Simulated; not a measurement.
## The complex V_Al-H4 in AlP (F-43m) at charge 0

Aim: the structure, spin and electronic states of V_Al-H4 in AlP (F-43m) with charge 0. The model is a cell of 64 host atoms with 1 Al taken out and 4 H put in.

Method: plane-wave PAW DFT, PBE; relaxation and single points of a defect supercell.

## 1. The starting structure

The cell holds 67 atoms: 31 Al, 32 P and 4 H. Cell: a = 11.014 Å, b = 11.014 Å, c = 11.014 Å, α = 90.0°, β = 90.0°, γ = 90.0°. It derives from AlP (space group F-43m). Nearest the centre at fractional (0.500, 0.500, 0.500): H64 at 0.94 Å, H67 at 0.94 Å, H66 at 0.94 Å, H65 at 0.94 Å, P53 at 2.38 Å, P8 at 2.38 Å, P46 at 2.38 Å, P31 at 2.38 Å.

Screening for the image-charge correction: ε∞ = 8.12, ε0 = 10.38, from a response run on this crystal (DFPT, PBE) at that run's own cell.

The cell's shortest repeat is 11.0 Å.

The total moment is held at 1 μB.

## 2. Geometry, PBE

Random displacements of about 0.05 Å break the site symmetry at the start, so that the relaxation can reach a distorted minimum if there is one. Forces are taken at the zone centre alone. The electron count is odd, so at least one spin is unpaired; this run locks the moment at 1 μB.

The input, q0_M1.relax_smeared/input.yaml:

```yaml
crystal:
  lattice:
    - [11.01445076, 0.0, 0.0]
    - [0.0, 0.0, -11.01445076]
    - [0.0, 11.01445076, 0.0]
  atoms:
    - { symbol: Al, position: [0.0, 0.0, 0.0] }
    - { symbol: Al, position: [0.0, 0.25, 0.25] }
    - { symbol: Al, position: [0.25, 0.0, 0.25] }
    - { symbol: Al, position: [0.25, 0.25, 0.0] }
    - { symbol: P, position: [0.125, 0.125, 0.375] }
    - { symbol: P, position: [0.125, 0.375, 0.125] }
    - { symbol: P, position: [0.375, 0.125, 0.125] }
    - { symbol: P, position: [0.375, 0.375, 0.375] }
    - { symbol: Al, position: [0.0, 0.0, 0.5] }
    - { symbol: Al, position: [0.0, 0.25, 0.75] }
    - { symbol: Al, position: [0.25, 0.0, 0.75] }
    - { symbol: Al, position: [0.25, 0.25, 0.5] }
    - { symbol: P, position: [0.125, 0.125, 0.875] }
    - { symbol: P, position: [0.125, 0.375, 0.625] }
    - { symbol: P, position: [0.375, 0.125, 0.625] }
    - { symbol: P, position: [0.375, 0.375, 0.875] }
    - { symbol: Al, position: [0.0, 0.5, 0.0] }
    - { symbol: Al, position: [0.0, 0.75, 0.25] }
    - { symbol: Al, position: [0.25, 0.5, 0.25] }
    - { symbol: Al, position: [0.25, 0.75, 0.0] }
    - { symbol: P, position: [0.125, 0.625, 0.375] }
    - { symbol: P, position: [0.125, 0.875, 0.125] }
    - { symbol: P, position: [0.375, 0.625, 0.125] }
    - { symbol: P, position: [0.375, 0.875, 0.375] }
    - { symbol: Al, position: [0.0, 0.5, 0.5] }
    - { symbol: Al, position: [0.0, 0.75, 0.75] }
    - { symbol: Al, position: [0.25, 0.5, 0.75] }
    - { symbol: Al, position: [0.25, 0.75, 0.5] }
    - { symbol: P, position: [0.125, 0.625, 0.875] }
    - { symbol: P, position: [0.125, 0.875, 0.625] }
    - { symbol: P, position: [0.375, 0.625, 0.625] }
    - { symbol: P, position: [0.375, 0.875, 0.875] }
    - { symbol: Al, position: [0.5, 0.0, 0.0] }
    - { symbol: Al, position: [0.5, 0.25, 0.25] }
    - { symbol: Al, position: [0.75, 0.0, 0.25] }
    - { symbol: Al, position: [0.75, 0.25, 0.0] }
    - { symbol: P, position: [0.625, 0.125, 0.375] }
    - { symbol: P, position: [0.625, 0.375, 0.125] }
    - { symbol: P, position: [0.875, 0.125, 0.125] }
    - { symbol: P, position: [0.875, 0.375, 0.375] }
    - { symbol: Al, position: [0.5, 0.0, 0.5] }
    - { symbol: Al, position: [0.5, 0.25, 0.75] }
    - { symbol: Al, position: [0.75, 0.0, 0.75] }
    - { symbol: Al, position: [0.75, 0.25, 0.5] }
    - { symbol: P, position: [0.625, 0.125, 0.875] }
    - { symbol: P, position: [0.625, 0.375, 0.625] }
    - { symbol: P, position: [0.875, 0.125, 0.625] }
    - { symbol: P, position: [0.875, 0.375, 0.875] }
    - { symbol: Al, position: [0.5, 0.5, 0.0] }
    - { symbol: Al, position: [0.5, 0.75, 0.25] }
    - { symbol: Al, position: [0.75, 0.5, 0.25] }
    - { symbol: Al, position: [0.75, 0.75, 0.0] }
    - { symbol: P, position: [0.625, 0.625, 0.375] }
    - { symbol: P, position: [0.625, 0.875, 0.125] }
    - { symbol: P, position: [0.875, 0.625, 0.125] }
    - { symbol: P, position: [0.875, 0.875, 0.375] }
    - { symbol: Al, position: [0.5, 0.75, 0.75] }
    - { symbol: Al, position: [0.75, 0.5, 0.75] }
    - { symbol: Al, position: [0.75, 0.75, 0.5] }
    - { symbol: P, position: [0.625, 0.625, 0.875] }
    - { symbol: P, position: [0.625, 0.875, 0.625] }
    - { symbol: P, position: [0.875, 0.625, 0.625] }
    - { symbol: P, position: [0.875, 0.875, 0.875] }
    - { symbol: H, position: [0.450467, 0.450467, 0.450467] }
    - { symbol: H, position: [0.450467, 0.549533, 0.549533] }
    - { symbol: H, position: [0.549533, 0.450467, 0.549533] }
    - { symbol: H, position: [0.549533, 0.549533, 0.450467] }
  host:
    repeats: [2, 2, 2]
    atoms:
      - { symbol: Al, position: [0.0, 0.0, 0.0] }
      - { symbol: Al, position: [0.0, 0.5, 0.5] }
      # ... 6 more atoms of the perfect host
basis:
  ecutwfc: 420
  xc_grid: 2
hamiltonian:
  xc: pbe
kpoints:
  mp_grid: { grid: [1, 1, 1] }
magnetization:
  spin_polarized: true
  initial_magnetization: 1
  spin_locking: { lock_magnetization: hard }
scf:
  occupations: { method: fermi_dirac, width: 0.01 }
  max_iter: 100
output:
  forces: true
  charged_corrections:
    epsilon: 8.12
    static_epsilon: 10.38
    defect_position: [0.5, 0.5, 0.5]
relax:
  f_tol: 0.01
  max_steps: 80
  random_displacement: { amplitude: 0.05, seed: 6404 }
checkpoint:
  write: "../q0_M1.relax_smeared.run"
  compress: false
  write_wavefunctions: true
  write_every: 100000
```

On the command line:

```console
dft run input.yaml --threads 4 --pin off --max-ram 7536MiB --backend cpu --events-out ev --progress --plain --runs-dir out
```

Numbers of over 12 decimals in the logs are rounded to 6 here.

Output:

```text
[... repeated set-up lines and file paths are left out, and long positions are rounded to six places ...]
Engine: dft, aarch64-unknown-linux-gnu
Pseudopotentials: kind: paw
Pseudopotential: Al, paw, valence charge 3, recommended cutoff 420 eV (normal), Al.paw
Pseudopotential: P, paw, valence charge 5, recommended cutoff 420 eV (normal), P.paw
Pseudopotential: H, paw, valence charge 1, recommended cutoff 420 eV (normal), H.paw
Functional definition: PBE
  parameter kappa = 0.804
  parameter beta = 0.066725
  exchange = pbe_x(kappa = kappa, mu = beta*pi^2/3)
  correlation = pbe_c(beta = beta)
Crystal: 67 atoms, lattice volume = 1336.253 Å³
Basis set: ecut = 420 eV, 26001 PW (Γ), exchange–correlation on 150×150×150 points (8 copies of the dense FFT grid, shifted against one another)
Bands: 196, of which v1, the nominal top of the filled ones, is band 129 counted from 1 (128 counted from 0)
Symmetry: 1 space group operations
k-points: 1
Non-local potential: Al, projectors of the file, l = 0: 2, l = 1: 2, l = 2: 1
Non-local potential: P, projectors of the file, l = 0: 2, l = 1: 2, l = 2: 2
Non-local potential: H, projectors of the file, l = 0: 2, l = 1: 1
PAW form: soft (Blöchl's): semilocal exchange-correlation on the pseudo side does not see the compensation charge
PAW one-centre angular grid: Al, 110 points (default); XC on 64 Gauss nodes
PAW one-centre angular grid: P, 110 points (default); XC on 64 Gauss nodes
PAW one-centre angular grid: H, 110 points (default); XC on 64 Gauss nodes
Initial density: superposition of atomic densities (chi_scale 0.1, normalization cell)
Starting moments: Σ|m| = 1 μB on 67 of 67 sites
Initial wavefunctions: pseudopotential atomic-orbital guess
Functional: x = pbe(κ = 0.804, μ = 0.219515), c = pbe(β = 0.066725)
SCF iter   1: F=—  HF=-40952.893431 eV  |F-HF|=—  |Δ(HF+E_count)|=         —  Δρ=2.46e-2 (↑2.44e-2 ↓2.46e-2)  dr2=4.38e1  dr2_m=1.78e-2  M=1.000 μB ∫|m|=1.002 μB  β_m=0.30  ethr=3.10e-3  ⟨swp⟩=8.0  Hψ=2002  notcnv=0  defer=80
preconditioner: auto → Resta (q_TF=auto, 2.073 Å⁻¹)  ε∞=4.3  [insulator: Δε(μ)=0.191 eV  Ē_g=8.927 eV  σ=0.010 eV  W_gap=1.00  n_scr=202 (ndim 8)  ℏωp=16.3 eV  f_vac=0.000  D(μ)=0.01/eV (n_scr^D=0)  ε∞_Penn≈4.3]
spin=Collinear: Resta preconditioning applied to the charge; magnetization (m = ρ↑ − ρ↓) channel mixes plain (no charge-response kernel on spin).
SCF iter   2: F=—  HF=-40945.961145 eV  |F-HF|=—  |Δ(HF+E_count)|=    6.93e0  Δρ=1.74e-2 (↑1.72e-2 ↓1.74e-2)  dr2=2.03e1  dr2_m=8.46e-3  M=1.000 μB ∫|m|=1.011 μB  β_m=0.62  ethr=3.10e-3  ⟨swp⟩=3.0  Hψ=718  notcnv=0  defer=122
SCF iter   3: F=—  HF=-40940.879216 eV  |F-HF|=—  |Δ(HF+E_count)|=    5.08e0  Δρ=3.11e-3 (↑3.11e-3 ↓2.76e-3)  dr2=6.25e-1  dr2_m=8.05e-3  M=1.000 μB ∫|m|=1.057 μB  β_m=0.76  ethr=3.10e-3  ⟨swp⟩=3.0  Hψ=551  notcnv=0  defer=122
SCF iter   4: F=—  HF=-40940.991120 eV  |F-HF|=—  |Δ(HF+E_count)|=   1.12e-1  Δρ=2.09e-3 (↑2.09e-3 ↓8.00e-4)  dr2=4.44e-1  dr2_m=9.55e-3  M=1.000 μB ∫|m|=1.119 μB  β_m=0.62  ethr=2.43e-4  ⟨swp⟩=3.5  Hψ=645  notcnv=0  defer=122
SCF iter   5: F=—  HF=-40940.956553 eV  |F-HF|=—  |Δ(HF+E_count)|=   3.46e-2  Δρ=1.11e-3 (↑1.11e-3 ↓4.25e-4)  dr2=8.31e-2  dr2_m=2.87e-3  M=1.000 μB ∫|m|=1.111 μB  β_m=0.81  ethr=1.73e-4  ⟨swp⟩=2.5  Hψ=452  notcnv=0  defer=122
SCF iter   6: F=—  HF=-40940.967700 eV  |F-HF|=—  |Δ(HF+E_count)|=   1.11e-2  Δρ=2.20e-4 (↑2.20e-4 ↓1.84e-4)  dr2=3.00e-3  dr2_m=3.45e-5  M=1.000 μB ∫|m|=1.099 μB  β_m=0.90  ethr=3.23e-5  ⟨swp⟩=3.5  Hψ=616  notcnv=0  defer=122
SCF iter   7: F=—  HF=-40940.971552 eV  |F-HF|=—  |Δ(HF+E_count)|=   3.85e-3  Δρ=3.84e-5 (↑3.80e-5 ↓3.84e-5)  dr2=1.65e-4  dr2_m=9.11e-7  M=1.000 μB ∫|m|=1.103 μB  β_m=0.94  ethr=1.17e-6  ⟨swp⟩=2.5  Hψ=546  notcnv=0  defer=122
SCF iter   8: F=—  HF=-40940.970989 eV  |F-HF|=—  |Δ(HF+E_count)|=   5.63e-4  Δρ=2.24e-5 (↑2.24e-5 ↓1.19e-5)  dr2=6.41e-5  dr2_m=8.74e-7  M=1.000 μB ∫|m|=1.103 μB  β_m=0.93  ethr=6.43e-8  ⟨swp⟩=2.5  Hψ=649  notcnv=0  defer=122
SCF iter   9: F=—  HF=-40940.970993 eV  |F-HF|=—  |Δ(HF+E_count)|=   4.04e-6  Δρ=8.92e-6 (↑8.92e-6 ↓3.30e-6)  dr2=7.79e-6  dr2_m=1.69e-7  M=1.000 μB ∫|m|=1.103 μB  β_m=0.96  ethr=2.49e-8  ⟨swp⟩=2.0  Hψ=438  notcnv=0  defer=122
SCF iter  10: F=-40940.970994 eV  HF=-40940.970994 eV  |F-HF|=3.29e-8  |Δ(HF+E_count)|=   1.08e-6  Δρ=1.77e-6 (↑1.77e-6 ↓1.22e-6)  dr2=2.50e-7  dr2_m=4.83e-9  M=1.000 μB ∫|m|=1.103 μB  ethr=9.73e-10  ⟨swp⟩=4.5  Hψ=1085  notcnv=0
SCF 1 converged in 10 iterations: F = -40940.970994 eV  dr2 = 2.50e-7
  greatest PAW one-centre occupation: 0.781 electrons in one spin orbital (limit 2), on the P atom at site 52 (counted from 0), in its partial waves of l = 0
relax step   1: F+E_penalty+E_count = -40940.97099400 eV  Δ(F+E_penalty+E_count) = +0.000e0 eV  max|allowed force component| = 1.278e0 eV/Å  Δτ_max = 0.0000 Å  (10 SCF iters, dr2 threshold 2.50e-6 eV, accepted)
[... the SCF cycles and remarks between the steps are left out from here to the last step ...]
relax step   2: F+E_penalty+E_count = -40942.49819255 eV  Δ(F+E_penalty+E_count) = -1.527e0 eV  max|allowed force component| = 6.118e-1 eV/Å  Δτ_max = 0.1949 Å  (9 SCF iters, dr2 threshold 1.00e-4 eV, accepted)
relax step   3: F+E_penalty+E_count = -40942.81667491 eV  Δ(F+E_penalty+E_count) = -3.185e-1 eV  max|allowed force component| = 1.149e-1 eV/Å  Δτ_max = 0.1301 Å  (6 SCF iters, dr2 threshold 2.34e-5 eV, accepted)
relax step   4: F+E_penalty+E_count = -40942.80672772 eV  Δ(F+E_penalty+E_count) = +9.947e-3 eV  max|allowed force component| = 1.824e-1 eV/Å  Δτ_max = 0.0694 Å  (6 SCF iters, dr2 threshold 8.26e-7 eV, rejected (line search))
relax step   5: F+E_penalty+E_count = -40942.83343314 eV  Δ(F+E_penalty+E_count) = -1.676e-2 eV  max|allowed force component| = 1.435e-2 eV/Å  Δτ_max = 0.0338 Å  (7 SCF iters, accepted)
SCF iter   1: F=—  HF=-40942.834382 eV  |F-HF|=—  |Δ(HF+E_count)|=         —  Δρ=7.00e-5 (↑6.91e-5 ↓7.00e-5)  dr2=1.96e-4  dr2_m=4.83e-7  M=1.000 μB ∫|m|=1.176 μB  β_m=0.30  ethr=1.24e-6  ⟨swp⟩=5.0  Hψ=918  notcnv=0  defer=122
SCF iter   2: F=—  HF=-40942.834377 eV  |F-HF|=—  |Δ(HF+E_count)|=   5.48e-6  Δρ=5.09e-5 (↑5.05e-5 ↓5.09e-5)  dr2=1.01e-4  dr2_m=3.14e-7  M=1.000 μB ∫|m|=1.176 μB  β_m=0.65  ethr=7.63e-8  ⟨swp⟩=2.0  Hψ=524  notcnv=0  defer=122
SCF iter   3: F=—  HF=-40942.834356 eV  |F-HF|=—  |Δ(HF+E_count)|=   2.08e-5  Δρ=5.38e-6 (↑5.38e-6 ↓4.47e-6)  dr2=1.30e-6  dr2_m=3.70e-8  M=1.000 μB ∫|m|=1.176 μB  β_m=0.79  ethr=3.93e-8  ⟨swp⟩=2.5  Hψ=526  notcnv=0  defer=122
SCF iter   4: F=—  HF=-40942.833743 eV  |F-HF|=—  |Δ(HF+E_count)|=   6.13e-4  Δρ=1.61e-6 (↑1.61e-6 ↓1.32e-6)  dr2=1.53e-7  dr2_m=5.08e-9  M=1.000 μB ∫|m|=1.176 μB  β_m=0.86  ethr=5.05e-10  ⟨swp⟩=2.0  Hψ=528  notcnv=0  defer=122
iter 5 did not close the SCF: its close was put off for a magnetic moment that had not settled (scf_convergence_deferred on its scf_iter line)
SCF iter   5: F=-40942.833743 eV  HF=-40942.833743 eV  |F-HF|=4.85e-9  |Δ(HF+E_count)|=   6.78e-8  Δρ=5.74e-7 (↑5.74e-7 ↓3.70e-7)  dr2=2.16e-8  dr2_m=5.66e-10  M=1.000 μB ∫|m|=1.176 μB  β_m=0.93  ethr=3.89e-11  ⟨swp⟩=4.0  Hψ=1057  notcnv=0
SCF iter   6: F=-40942.833743 eV  HF=-40942.833743 eV  |F-HF|=2.84e-10  |Δ(HF+E_count)|=   1.16e-8  Δρ=1.39e-7 (↑1.39e-7 ↓1.21e-7)  dr2=2.58e-9  dr2_m=7.15e-12  M=1.000 μB ∫|m|=1.176 μB  ethr=8.41e-12  ⟨swp⟩=1.5  Hψ=930  notcnv=0
SCF 6 converged in 6 iterations: F = -40942.833743 eV  dr2 = 2.58e-9
relax step   6: F+E_penalty+E_count = -40942.83374328 eV  Δ(F+E_penalty+E_count) = -3.101e-4 eV  max|allowed force component| = 5.751e-3 eV/Å  Δτ_max = 0.0040 Å  (6 SCF iters, accepted)
NSCF: frozen V_eff on 1 k-points
the band table was solved once a step of the walk had ended and its energy, with any forces and stress, was formed, with the checks that follow a solve (2431 applications of the Hamiltonian). They found nothing against the state; [...]
SCF converged after 6 iterations
Stability checked in part: among states of this total moment the steps that led to this state did not find it unstable. No probe was made; neither looks for a lower state of another moment (fixed_total_moment; see scf.lower_state_search)
Magnetization: 1.0000 μB (129.0000 up, 128.0000 down)
Absolute magnetization: 1.1815 μB (∫|ρ↑−ρ↓|, with the PAW one-centre terms)
Spin contamination: 0.0021 ħ² per cell (⟨S²⟩ above its minimum at these occupations)
Per-site moments (μB) at R_I (Å): [(0.00345166, 0.981555), (0.00352387, 0.978858), (0.00352559, 0.978913), [... 64 left out ...]
Free energy (F): -40942.833743 eV
Harris-Foulkes:  -40942.833743 eV  (|F-HF|=2.84e-10)
Internal energy: -40942.833638 eV  (E = F + TS)
E sigma→0 (E₀):  -40942.833691 eV
Entropy (-TS):   -0.000105 eV (-0.002 meV/atom)
Fermi energy:    6.329099 (↑ 6.329691, ↓ 5.558296) eV
--- Per-component energies (eV) ---
  E_band       = 76.233895
  E_kinetic    = 3032.810460
  E_local      = -2818.043339  (includes V_loc(G=0)·N_el)
  E_nonlocal   = 1417.804329
  E_hartree    = 850.181710
  E_xc         = -3242.540059
  E_vxc        = -2895.547083  (∫ρ·V_xc dr)
  E_paw        = -32714.350676  (= ΣΔE_a)
  E_vpaw       = -361.149071  (= ΣTr[D̂ρ^β])
  E_aug_tail   = -0.004837  (compensation charges beyond the density's cutoff)
  E_ewald      = -7468.691226
  E_smearing   = -0.000105  (= −TS)
  E_closure    = -0.000000  (closes the sum)
  Σ components = -40942.833743   (vs F -40942.833743, Δ=0.00e0)
--- Forces (eV/Å), atoms counted from 1 ---
  atom   1  Al     0.00033515    -0.00053592    -0.00073333
  atom   2  Al    -0.00010179     0.00286974     0.00060729
  [... 5 atoms left out ...]
  atom   8  P      0.00064459    -0.00027367     0.00017581
  [... 22 atoms left out ...]
  atom  31  P      0.00239334    -0.00076681     0.00175810
  [... 10 atoms left out ...]
  atom  42  Al    -0.00052002     0.00081359    -0.00019008
  [... 1 atom left out ...]
  atom  44  Al    -0.00212266    -0.00346066     0.00093768
  [... 1 atom left out ...]
  atom  46  P     -0.00364954    -0.00486320    -0.00432458
  [... 6 atoms left out ...]
  atom  53  P     -0.00062804     0.00110705     0.00018615
  [... 10 atoms left out ...]
  atom  64  H     -0.00049547     0.00043348    -0.00201148
  atom  65  H     -0.00142838    -0.00100783    -0.00161010
  atom  66  H      0.00279260     0.00208837     0.00143447
  atom  67  H     -0.00137265    -0.00122937     0.00105942
  max |Σ_I F_I| component: 7.40e-6 eV/Å
--- Band table (eV) ---
  k-point 0 ↑: bands = ["-6.7690", "-6.0747", "-6.0330", "-6.0327", [... 188 left out ...] "10.6606", "10.6793", "10.6835", "10.7550"]
  k-point 0 ↓: bands = ["-6.7580", "-6.0653", "-6.0247", "-6.0243", [... 188 left out ...] "10.7001", "10.7006", "10.7213", "10.7721"]
--- Relaxed structure (6 steps of the walk, 5 accepted, 0 SCFs on fresh bases) ---
  F+E_penalty+E_count = -40942.83374328 eV   max|allowed force component| = 5.751e-3 eV/Å
  atoms:
    - { symbol: Al, position: [-0.000293, -0.000800, 0.000247] }
    - { symbol: Al, position: [-0.000782, 0.250190, 0.248628] }
    [... 5 atoms left out ...]
    - { symbol: P, position: [0.362004, 0.361584, 0.362155] }
    [... 22 atoms left out ...]
    - { symbol: P, position: [0.361883, 0.637347, 0.637968] }
    [... 10 atoms left out ...]
    - { symbol: Al, position: [0.496971, 0.245234, 0.754211] }
    [... 1 atom left out ...]
    - { symbol: Al, position: [0.755350, 0.245315, 0.497951] }
    [... 1 atom left out ...]
    - { symbol: P, position: [0.637926, 0.361388, 0.638067] }
    [... 6 atoms left out ...]
    - { symbol: P, position: [0.639917, 0.639470, 0.360091] }
    [... 10 atoms left out ...]
    - { symbol: H, position: [0.436434, 0.435639, 0.436212] }
    - { symbol: H, position: [0.436194, 0.563047, 0.564015] }
    - { symbol: H, position: [0.563650, 0.435460, 0.563825] }
    - { symbol: H, position: [0.565792, 0.565409, 0.434652] }
```

Wall time 60 s (4 threads of Arm Neoverse V2, shared host); peak memory 1.7 GiB.

Step by step:

| step | energy less that of the first step (eV) | largest force component (eV/Å) |
| --- | --- | --- |
| 1 | 0.0000 | 1.2782 |
| 2 | -1.5272 | 0.6118 |
| 3 | -1.8457 | 0.1149 |
| 4 | -1.8357 | 0.1824 |
| 5 | -1.8624 | 0.0143 |
| 6 | -1.8627 | 0.0058 |

Relaxation step 4 was tried and not accepted.

The atoms that moved most (Å, from the sites as typed, ahead of the random displacement, the mean shift of all atoms taken out):

| atom | dx | dy | dz | length |
| --- | --- | --- | --- | --- |
| H67 | 0.176 | -0.171 | -0.177 | 0.302 |
| P53 | 0.161 | -0.161 | -0.161 | 0.279 |
| H66 | 0.152 | 0.161 | 0.163 | 0.275 |
| H65 | -0.160 | 0.163 | -0.151 | 0.274 |
| H64 | -0.158 | -0.154 | 0.161 | 0.273 |
| P46 | 0.139 | 0.147 | 0.148 | 0.251 |
| P31 | -0.148 | 0.146 | -0.138 | 0.250 |
| P8 | -0.146 | -0.138 | 0.146 | 0.248 |

The largest force component ends at 0.0058 eV/Å, within the tolerance of 0.01 eV/Å. The energy fell by 1.86 eV, counted from the randomly displaced start.

Neighbours of the ideal centre at the end:

| atom | distance (Å) |
| --- | --- |
| H65 | 1.214 |
| H64 | 1.219 |
| H66 | 1.221 |
| H67 | 1.250 |
| P31 | 2.629 |
| P8 | 2.634 |
| P46 | 2.637 |
| P53 | 2.666 |

Neighbours of the added atoms: H64: P8 1.42, H66 1.98, H65 1.99 Å; H65: P31 1.42, H66 1.99, H64 1.99 Å; H66: P46 1.42, H64 1.98, H65 1.99 Å; H67: P53 1.42, H65 2.02, H64 2.02 Å.

(Part 1 of 3 ends here.)

[Logs are printed without paths, hosts, clocks, repeated set-up lines and the standing remarks that a program may print on its own settings, such as how far it seeks lower states.]

[Hosts, paths, dates, database ids (printed as entryN), source tags and the programs' standing remarks are cut or masked in the printed files.]

[A defect's name tells the site on which it was built; relaxed atoms can leave that site.]

[For some hosts the program warned that the k-mesh of the response run may be too coarse for force constants and the static dielectric constant; such warnings are not shown here.]
